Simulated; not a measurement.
# Zr_Sr in SrO (Fm-3m): charge-transition levels and formation energies

Aim: at which Fermi levels does Zr_Sr in SrO (Fm-3m) change its charge? The model is a cell of 54 host atoms with 1 Sr taken out and 1 Zr put in.

Program: an electronic-structure code. Level of theory: place-levels on r2SCAN runs: charge-transition levels and formation energies with image-charge correction and potential alignment at the atomic sites; PAW set soft_1. Results are calculated unless marked as measured.

In doubt: warnings of the run leave room for a lower electronic state (in some of the runs), so energies may not be the lowest and differences between runs may mislead.

## (1) Set-up

The cell holds 54 atoms: 26 Sr, 27 O and 1 Zr. Cell: a = 10.947 Å, b = 10.947 Å, c = 10.947 Å, α = 60.0°, β = 60.0°, γ = 60.0°. It derives from SrO (space group Fm-3m). Nearest the centre at fractional (0.500, 0.500, 0.500): Zr27 at 0.00 Å, O30 at 2.58 Å, O36 at 2.58 Å, O52 at 2.58 Å, O48 at 2.58 Å, O46 at 2.58 Å, O34 at 2.58 Å, Sr11 at 3.65 Å.

Screening for the image-charge correction: ε∞ = 3.86, ε0 = 21.43, computed on the host (DFPT, PBEsol, on the r2SCAN cell), and a cell off the functional's own equilibrium shifts the ionic part.

The cell's shortest repeat is 10.9 Å.

## (2) What was run first

Levels follow from differences of total energies between charge states, each relaxed by itself.

Random displacements of about 0.05 Å break the site symmetry at the start, so that the relaxation can reach a distorted minimum if there is one. Forces are taken at one point at (¼, ¼, ¼). The cell holds 1 electron more than the neutral one, with a uniform background that keeps it neutral on the whole. The electron count is odd, so at least one spin is unpaired; this run locks the moment at 1 μB.

The sampling was tested on the host first: at the k-points planned (1x1x1 shifted 0.25 0.25 0.25) its energy lies 0.003 eV an atom from the dense-mesh value, under the bound of 0.02 eV set for this test; that bounds the host's error, not the defect's.

One state's input; the others differ in charge, spin, start and seed, and in occupations where the table says so.

Input file qm1_M1.relax_smeared/input.yaml:

```yaml
crystal:
  lattice:
    - [0.0, 7.74040792, 7.74040792]
    - [7.74040792, 0.0, 7.74040792]
    - [7.74040792, 7.74040792, 0.0]
  atoms:
    - { symbol: Sr, position: [0.16666667, 0.16666667, 0.16666667] }
    - { symbol: O, position: [0.0, 0.0, 0.0] }
[... 6 atom lines left out ...]
    - { symbol: Sr, position: [0.16666667, 0.5, 0.5] }
[... 1 atom line left out ...]
    - { symbol: Sr, position: [0.16666667, 0.5, 0.83333333] }
[... 3 atom lines left out ...]
    - { symbol: Sr, position: [0.16666667, 0.83333333, 0.5] }
[... 2 atom lines left out ...]
    - { symbol: O, position: [0.0, 0.66666667, 0.66666667] }
[... 2 atom lines left out ...]
    - { symbol: Sr, position: [0.5, 0.16666667, 0.5] }
[... 1 atom line left out ...]
    - { symbol: Sr, position: [0.5, 0.16666667, 0.83333333] }
[... 1 atom line left out ...]
    - { symbol: Sr, position: [0.5, 0.5, 0.16666667] }
[... 1 atom line left out ...]
    - { symbol: Zr, position: [0.5, 0.5, 0.5] }
[... 1 atom line left out ...]
    - { symbol: Sr, position: [0.5, 0.5, 0.83333333] }
    - { symbol: O, position: [0.33333333, 0.33333333, 0.66666667] }
    - { symbol: Sr, position: [0.5, 0.83333333, 0.16666667] }
[... 1 atom line left out ...]
    - { symbol: Sr, position: [0.5, 0.83333333, 0.5] }
    - { symbol: O, position: [0.33333333, 0.66666667, 0.33333333] }
[... 1 atom line left out ...]
    - { symbol: O, position: [0.33333333, 0.66666667, 0.66666667] }
[... 2 atom lines left out ...]
    - { symbol: Sr, position: [0.83333333, 0.16666667, 0.5] }
[... 3 atom lines left out ...]
    - { symbol: Sr, position: [0.83333333, 0.5, 0.16666667] }
[... 1 atom line left out ...]
    - { symbol: Sr, position: [0.83333333, 0.5, 0.5] }
    - { symbol: O, position: [0.66666667, 0.33333333, 0.33333333] }
[... 1 atom line left out ...]
    - { symbol: O, position: [0.66666667, 0.33333333, 0.66666667] }
[... 3 atom lines left out ...]
    - { symbol: O, position: [0.66666667, 0.66666667, 0.33333333] }
[... 1 atom line left out ...]
    - { symbol: O, position: [0.66666667, 0.66666667, 0.66666667] }
  host:
    repeats: [3, 3, 3]
    atoms:
      - { symbol: Sr, position: [0.5, 0.5, 0.5] }
      - { symbol: O, position: [0.0, 0.0, 0.0] }
total_charge: -1
basis:
  ecutwfc: 500
  xc_grid: 2
hamiltonian:
  xc: r2scan
  pseudopotentials: { kind: paw, paw: { folder: soft_1 } }
kpoints:
  mp_grid: { grid: [1, 1, 1], shift: [0.25, 0.25, 0.25] }
magnetization:
  spin_polarized: true
  initial_magnetization: 1
  spin_locking: { lock_magnetization: hard }
scf:
  occupations: { method: fermi_dirac, width: 0.01 }
  max_iter: 80
output:
  forces: true
  charged_corrections:
    epsilon: 3.86
    static_epsilon: 21.43
    defect_position: [0.5, 0.5, 0.5]
relax:
  f_tol: 0.02
  max_steps: 80
  random_displacement: { amplitude: 0.05, seed: 1736 }
checkpoint:
  write: "../qm1_M1.relax_smeared.run"
  compress: false
  write_wavefunctions: true
  write_every: 100000
```

Command:

```
$ dft run input.yaml --threads 4 --pin off --max-ram 15073MiB --backend cpu --events-out ev --progress --plain --runs-dir out
```

The relaxed structure is kept and the sampling changed to a 2×2×2 shifted mesh.

The run of this state that the levels use, under r2SCAN:

Input file qm1_M1.point/input.yaml:

```yaml
crystal:
  checkpoint: "../qm1_M1.relax_smeared.run"
  host: checkpoint
total_charge: -1
basis:
  ecutwfc: 500
  xc_grid: 2
hamiltonian:
  xc: r2scan
  pseudopotentials: { kind: paw, paw: { folder: soft_1 } }
kpoints:
  mp_grid: { grid: [2, 2, 2], shift: [0.5, 0.5, 0.5] }
magnetization:
  spin_polarized: true
  initial_magnetization: 1
  spin_locking: { lock_magnetization: hard }
scf:
  occupations: { method: fermi_dirac, width: 0.01 }
  max_iter: 80
output:
  forces: true
  eigenvalues: true
  charged_corrections:
    epsilon: 3.86
    static_epsilon: 21.43
    defect_position: [0.5, 0.5, 0.5]
  eigenstates: { localisation: true }
  populations: true
  efg: {}
checkpoint:
  read: "../qm1_M1.relax_smeared.run"
  write: "../qm1_M1.point.run"
  compress: false
  write_wavefunctions: false
  write_every: 100000
```

Relaxations under r2SCAN at one point at (¼, ¼, ¼); times on 4 threads of Intel Xeon Platinum 8375C at 2.90GHz (Ice Lake), shared host:

| charge | moment (μB) | occupations | outcome | steps | largest displacement against the far atoms (Å) | time |
| --- | --- | --- | --- | --- | --- | --- |
| −1 | 1 | fixed | not converged | 7 | - | 12 min |
| −1 | 1 | fermi-dirac | converged | 13 | 0.31 | 24 min |
| 0 | 0 | fixed | converged | 7 | 0.38 | 2.6 min |
| +1 | 1 | fixed | converged | 13 | 0.39 | 10 min |
| +2 | 0 | fixed | converged | 6 | 0.39 | 2.2 min |
| 0 | 2 | fixed | converged | 15 | 0.35 | 12 min |

Single points under r2SCAN at a 2×2×2 shifted mesh; times on 4 threads of Intel Xeon Platinum 8375C at 2.90GHz (Ice Lake), shared host:

| charge | moment (μB) | occupations | outcome | time |
| --- | --- | --- | --- | --- |
| −1 | 1 | fermi-dirac | converged | 17 min |
| 0 | 0 | fermi-dirac | converged | 89 s |
| +1 | 1 | fermi-dirac | converged | 3.8 min |
| +2 | 0 | fermi-dirac | converged | 88 s |
| 0 | 2 | fermi-dirac | converged | 4.6 min |

Distances (Å) from Zr27 to the nearest atoms after relaxation with r2SCAN:

| charge | moment (μB) | 1. | 2. | 3. | 4. | 5. | 6. |
| --- | --- | --- | --- | --- | --- | --- | --- |
| −1 | 1 | O 2.27 | O 2.27 | O 2.27 | O 2.27 | O 2.29 | O 2.29 |
| 0 | 0 | O 2.20 | O 2.20 | O 2.21 | O 2.21 | O 2.25 | O 2.25 |
| 0 | 2 | O 2.23 | O 2.23 | O 2.23 | O 2.23 | O 2.23 | O 2.23 |
| +1 | 1 | O 2.19 | O 2.19 | O 2.21 | O 2.21 | O 2.22 | O 2.22 |
| +2 | 0 | O 2.19 | O 2.19 | O 2.19 | O 2.19 | O 2.19 | O 2.19 |

## (3) Levels against the band edges, r2SCAN

A charged cell interacts with its images and the background, and its potential has another zero than the host's. place-levels removes the first by a point-charge model, screened by the static dielectric constant since the ions have relaxed around the charge, and the second by comparing potentials at atoms far from the defect.

The host is a run of the defect-free crystal in the same cutoffs, grids and k-points, so that basis and sampling errors cancel in part in the differences. Its band edges come from a run of the primitive cell that searches the zone for them. Chemical potentials are energies per atom of Sr (fcc) and Zr (hcp), run with the same functional and cutoff.

Input file levels.point.yaml:

```yaml
host:
  run: host.point.run
  levels_from: { run: edges.point.run }
states: [qm1_M1.point.run, q0.point.run, qp1_M1.point.run, qp2.point.run, q0_M2.point.run]
geometry_from:
  qm1_M1.point.run: qm1_M1.relax_smeared.run
  q0.point.run: q0.relax.run
  qp1_M1.point.run: qp1_M1.relax.run
  qp2.point.run: qp2.relax.run
  q0_M2.point.run: q0_M2.relax.run
chemical_potentials:
  Sr:
    energy: -3555.131429
    dataset: "<sha256 of the dataset>"
  Zr:
    energy: -4195.051571
    dataset: "<sha256 of the dataset>"
epsilon: 3.86
static_epsilon: 21.43
vertical:
  - { from: qm1_M1.point.run, to: qm1_M1.point_neutral.run }
  - { from: qp1_M1.point.run, to: qp1_M1.point_neutral.run }
  - { from: qp2.point.run, to: qp2.point_neutral.run }
```

Command:

```
$ dft place-levels levels.point.yaml -- --threads 4 --pin off --max-ram 15073MiB
```

Numbers of over 12 decimals in the logs are rounded to 6 here.

Log:

```text
[... repeated set-up lines and file paths are left out, and long positions are rounded to six places ...]
(+2/+1) 3.715 eV above the valence edge, 0.084 eV under the conduction edge
(+1/0) 3.865 eV above the valence edge (+3.877 eV without the band-filling correction), in the conduction band; not on the lower envelope
(0/-1) 3.816 eV above the valence edge (+4.297 eV without the band-filling correction), in the conduction band; not on the lower envelope
(+1/-1) 3.840 eV above the valence edge (+4.087 eV without the band-filling correction), in the conduction band: charges between them are lowest nowhere
formation energy of charge +2: -5.751 eV with the Fermi level at the valence edge
formation energy of charge +1: -2.036 eV with the Fermi level at the valence edge
formation energy of charge 0: +1.828 eV with the Fermi level at the valence edge
formation energy of charge -1: +5.644 eV with the Fermi level at the valence edge
vertical -1 to 0: no energy, since no alignment is typed
  the change from vertical[0].from (qm1_M1.point.run) to vertical[0].to (qm1_M1.point_neutral.run): by its spins about the atoms it stands at 0.500 0.500 0.500, with an rms radius of about 2.9 Å (1.6 1.7 1.6 Å across the planes of the cell's vectors); [...]
vertical +1 to 0: no energy, since no alignment is typed
  the change from vertical[1].from (qp1_M1.point.run) to vertical[1].to (qp1_M1.point_neutral.run): by its potential at epsilon 3.86 it is spread over the cell along a vector, with an rms radius of about 7.5 Å (4.3 4.3 4.3 Å across the planes of the cell's [...]
vertical +2 to 0: no energy, since no alignment is typed
[...]
of states[2] (qp1_M1.point.run): how wide its charge is, is not read beside other atoms or cores, and a band state would take no correction. [...]
  of states[1] (q0.point.run): a band-filling correction moves a carrier to the host's band edge, which changes its energy by -0.012 eV; [...]
  of states[0] (qm1_M1.point.run): it parts from the run at its places by a charge that spreads by about 1.7 Å along one vector (1.5 Å or more is wide), by the spins about the atoms, where the cell does not tell a trapped carrier from a band state. [...]
  of states[4] (q0_M2.point.run): its alignment with the host at atomic sites is doubtful: the cell is too small to show whether the defect's potential has decayed: take a larger one; [...]
  vertical[0].from (qm1_M1.point.run): levels filled in part (TS 0.002 eV): its energy is of no whole electron's
  of vertical[0].from (qm1_M1.point.run): its moments are held at its close (magnetization.spin_locking), by a field of 0.074 eV a Bohr magneton, and its energy and levels are of the state that this holds: a run that lets them go can end lower; [...]
  vertical[0].to (qm1_M1.point_neutral.run): levels filled in part (TS 0.007 eV): its energy is of no whole electron's
  vertical[1].from (qp1_M1.point.run): levels filled in part (TS 0.002 eV): its energy is of no whole electron's
  of vertical[1].from (qp1_M1.point.run): its moments are held at its close (magnetization.spin_locking), by a field of 0.068 eV a Bohr magneton, and its energy and levels are of the state that this holds: a run that lets them go can end lower; [...]
  vertical[1].to (qp1_M1.point_neutral.run): levels filled in part (TS 0.005 eV): its energy is of no whole electron's
  of vertical[2].from (qp2.point.run): it parts from the run at its places by a charge that spreads by about 4.3 Å along one vector (1.5 Å or more is wide), by its potential at epsilon 3.86, taken for that of held ions (one typed too small widens it), where [...]
  vertical[2].to (qp2.point_neutral.run): levels filled in part (TS 0.007 eV): its energy is of no whole electron's
```

Elapsed: 0.88 s, on 4 threads of Intel Xeon Platinum 8375C at 2.90GHz (Ice Lake), shared host.

Levels between the charges placed, in eV above the valence top:

|  | gap (eV) | (+2/+1) | (+1/0) | (0/−1) |
| --- | --- | --- | --- | --- |
| r2SCAN | 3.80 | 3.71 | 3.86 | 3.82 |

Corrections by state:

| charge | moment (μB) | image terms and alignment (eV) | band filling (eV) | ε used | over the lowest of its charge, as the program ranks them, band filling apart (eV) |
| --- | --- | --- | --- | --- | --- |
| +2 | 0.0 | 0.518 | - | 21.43 | 0.000 |
| +1 | 1.0 | 0.178 | - | 21.43 | 0.000 |
| 0 | 0.0 | 0.000 | -0.012 | - | 0.000 |
| −1 | 1.0 | 0.017 | -0.493 | 21.43 | 0.000 |
| 0 | 2.0 | 0.000 | - | - | 0.267 |

The charged structures listed were also run neutral, and place-levels reads from each pair, by the potential or the spins, how wide the charge is by which they differ; that can be the carrier of either run.

| charge | rms radius (Å) | spread where it is widest against the cell (Å) | wide from (Å) | reading |
| --- | --- | --- | --- | --- |
| +2 | 7.5 | 4.32 | 1.55 | wide |
| +1 | 7.5 | 4.32 | 1.55 | wide |
| −1 | 2.9 | 1.66 | 1.55 | wide |

The neutral runs of these pairs need not share the spin of the lowest neutral state, and very wide values only mean spread over the cell.

From the program's caveats on the states, each cut to its opening words:

- charge +2: it parts from the run at its places by a charge that spreads by about 4.3 Å along one vector (1.5 Å or more is wide), by its potential at epsilon 3.86, taken [...]
- charge +2, +1 (1 μB), 0, −1 (1 μB), 0 (2 μB): its alignment with the host at atomic sites is doubtful: the cell is too small to show whether the defect's potential has decayed: take a larger one
- charge +1 (1 μB): how wide its charge is, is not read beside other atoms or cores, and a band state would take no correction
- charge +1 (1 μB): its moments are held at its close (magnetization.spin_locking), by a field of 0.068 eV a Bohr magneton, and its energy and levels are of the state that this [...]
- charge +1 (1 μB), −1 (1 μB), 0 (2 μB): flagged: stability check not made
- charge 0: a band-filling correction moves a carrier to the host's band edge, which changes its energy by -0.012 eV
- charge −1 (1 μB): it parts from the run at its places by a charge that spreads by about 1.7 Å along one vector (1.5 Å or more is wide), by the spins about the atoms, where the [...]
- charge −1 (1 μB): a band-filling correction moves a carrier to the host's band edge, which changes its energy by -0.493 eV
- charge −1 (1 μB): its moments are held at its close (magnetization.spin_locking), by a field of 0.074 eV a Bohr magneton, and its energy and levels are of the state that this [...]
- charge 0 (2 μB): its moments are held at its close (magnetization.spin_locking), by a field of 0.219 eV a Bohr magneton, and its energy and levels are of the state that this [...]

The host's formation energy from the elements is -2.976 eV per atom; it sets how far the chemical potentials can move.

Limit set by the element alone; other compounds of these elements are not counted. Chemical potentials from the elements' reference states: O 0.00 eV, Sr -5.95 eV, Zr 0.00 eV. Formation energies (O-rich), with the Fermi level at the valence top and at the conduction bottom (gap 3.80 eV):

| charge | at valence top (eV) | at conduction bottom (eV) | correction included (eV) |
| --- | --- | --- | --- |
| +2 | -11.70 | -4.10 | 0.52 |
| +1 | -7.99 | -4.19 | 0.18 |
| 0 | -4.12 | -4.12 | -0.01 |
| −1 | -0.31 | -4.11 | -0.48 |

(Fermi level (eV), lowest formation energy (eV)): (0.00, -11.70), (0.35, -11.01), (0.69, -10.32), (1.04, -9.63), (1.38, -8.94), (1.73, -8.25), (2.07, -7.56), (2.42, -6.86), (2.76, -6.17), (3.11, -5.48), (3.45, -4.79), (3.80, -4.19)

Limit set by the element alone; other compounds of these elements are not counted. Chemical potentials from the elements' reference states: Sr 0.00 eV, O -5.95 eV, Zr 0.00 eV. Formation energy by charge state (Sr-rich; gap 3.80 eV):

| charge | at valence top (eV) | at conduction bottom (eV) | correction included (eV) |
| --- | --- | --- | --- |
| +2 | -5.75 | 1.85 | 0.52 |
| +1 | -2.04 | 1.76 | 0.18 |
| 0 | 1.83 | 1.83 | -0.01 |
| −1 | 5.64 | 1.85 | -0.48 |

```tsv
Fermi level (eV)	lowest formation energy (eV)
0.00	-5.75
0.35	-5.06
0.69	-4.37
1.04	-3.68
1.38	-2.99
1.73	-2.30
2.07	-1.60
2.42	-0.91
2.76	-0.22
3.11	0.47
3.45	1.16
3.80	1.76
```

## (4) Results

```
gap of the host                                                          : 3.80 eV (r2SCAN)
level (plus 2/plus 1)                                                    : 3.71 eV above the valence top
level (plus 1/0)                                                         : 3.86 eV above the valence top, past the conduction bottom, not a change between lowest states (3.88 eV above the valence top without the band-filling term)
level (0/minus 1)                                                        : 3.82 eV above the valence top, past the conduction bottom, not a change between lowest states (4.30 eV above the valence top without the band-filling term)
lowest of the charges placed, just above the valence top (0.02 eV)       : +2
lowest of the charges placed, just below the conduction bottom (0.02 eV) : +1
lowest formation energy at mid-gap of the charges run, O-rich            : -7.90 eV
lowest formation energy at mid-gap of the charges run, Sr-rich           : -1.95 eV
```

Of the charges placed (−1, 0, +1 and +2), the lowest changes at 3.71 eV (+2/+1) above the valence top, in a gap of 3.80 eV. (+2/+1) lies nearer to a band edge than the share of the finite-size correction in it (0.34 eV), and that correction holds for a localised charge alone. (+2/+1) lies 0.08 eV from a band edge, less than the doubt on such levels. Charges above +2 were not placed, so these runs say nothing of levels that involve them. States placed: +2 at 0 μB; +1 at 1 μB; 0 at 0 μB and 2 μB; −1 at 1 μB. Other spin states or structures, where not listed, weren't placed. The program finds carriers beyond a band edge of the host and adds a band-filling term at charge −1 (-0.49 eV) and 0 (-0.01 eV); steps to such a charge show no bound level, and a defect level inside a band would be read the same way. Zr is taken at its element; compounds, which aren't counted here, bound the chemical potentials and would shift these formation energies. The lowest formation energy (O-rich) is negative across the gap, so the defect would form by itself: these chemical potentials lie beyond what competing compounds allow, or the host is unstable against it. The program doubts the alignment of potentials for at least one state, a sign that the cell is small. Keep in mind: r2SCAN makes the gap too small and tends to spread out bound carriers; where a gas molecule sets a chemical potential or the host's formation energy, its binding is uncorrected; force components of up to 0.17 eV/Å remain in a run at the final settings.

[Logs are printed without paths, hosts, clocks, repeated set-up lines and the standing remarks that a program may print on its own settings, such as how far it seeks lower states.]

[Hosts, paths, dates, database ids (printed as entryN), source tags and the programs' standing remarks are cut or masked in the printed files.]

[Where a table of states has a column of steps, it counts the stored structures, which are thinned; the runs took as many ionic steps or more.]

[A defect's name tells the site on which it was built; relaxed atoms can leave that site.]

[For some hosts the program warned that the k-mesh of the response run may be too coarse for force constants and the static dielectric constant; such warnings are not shown here.]
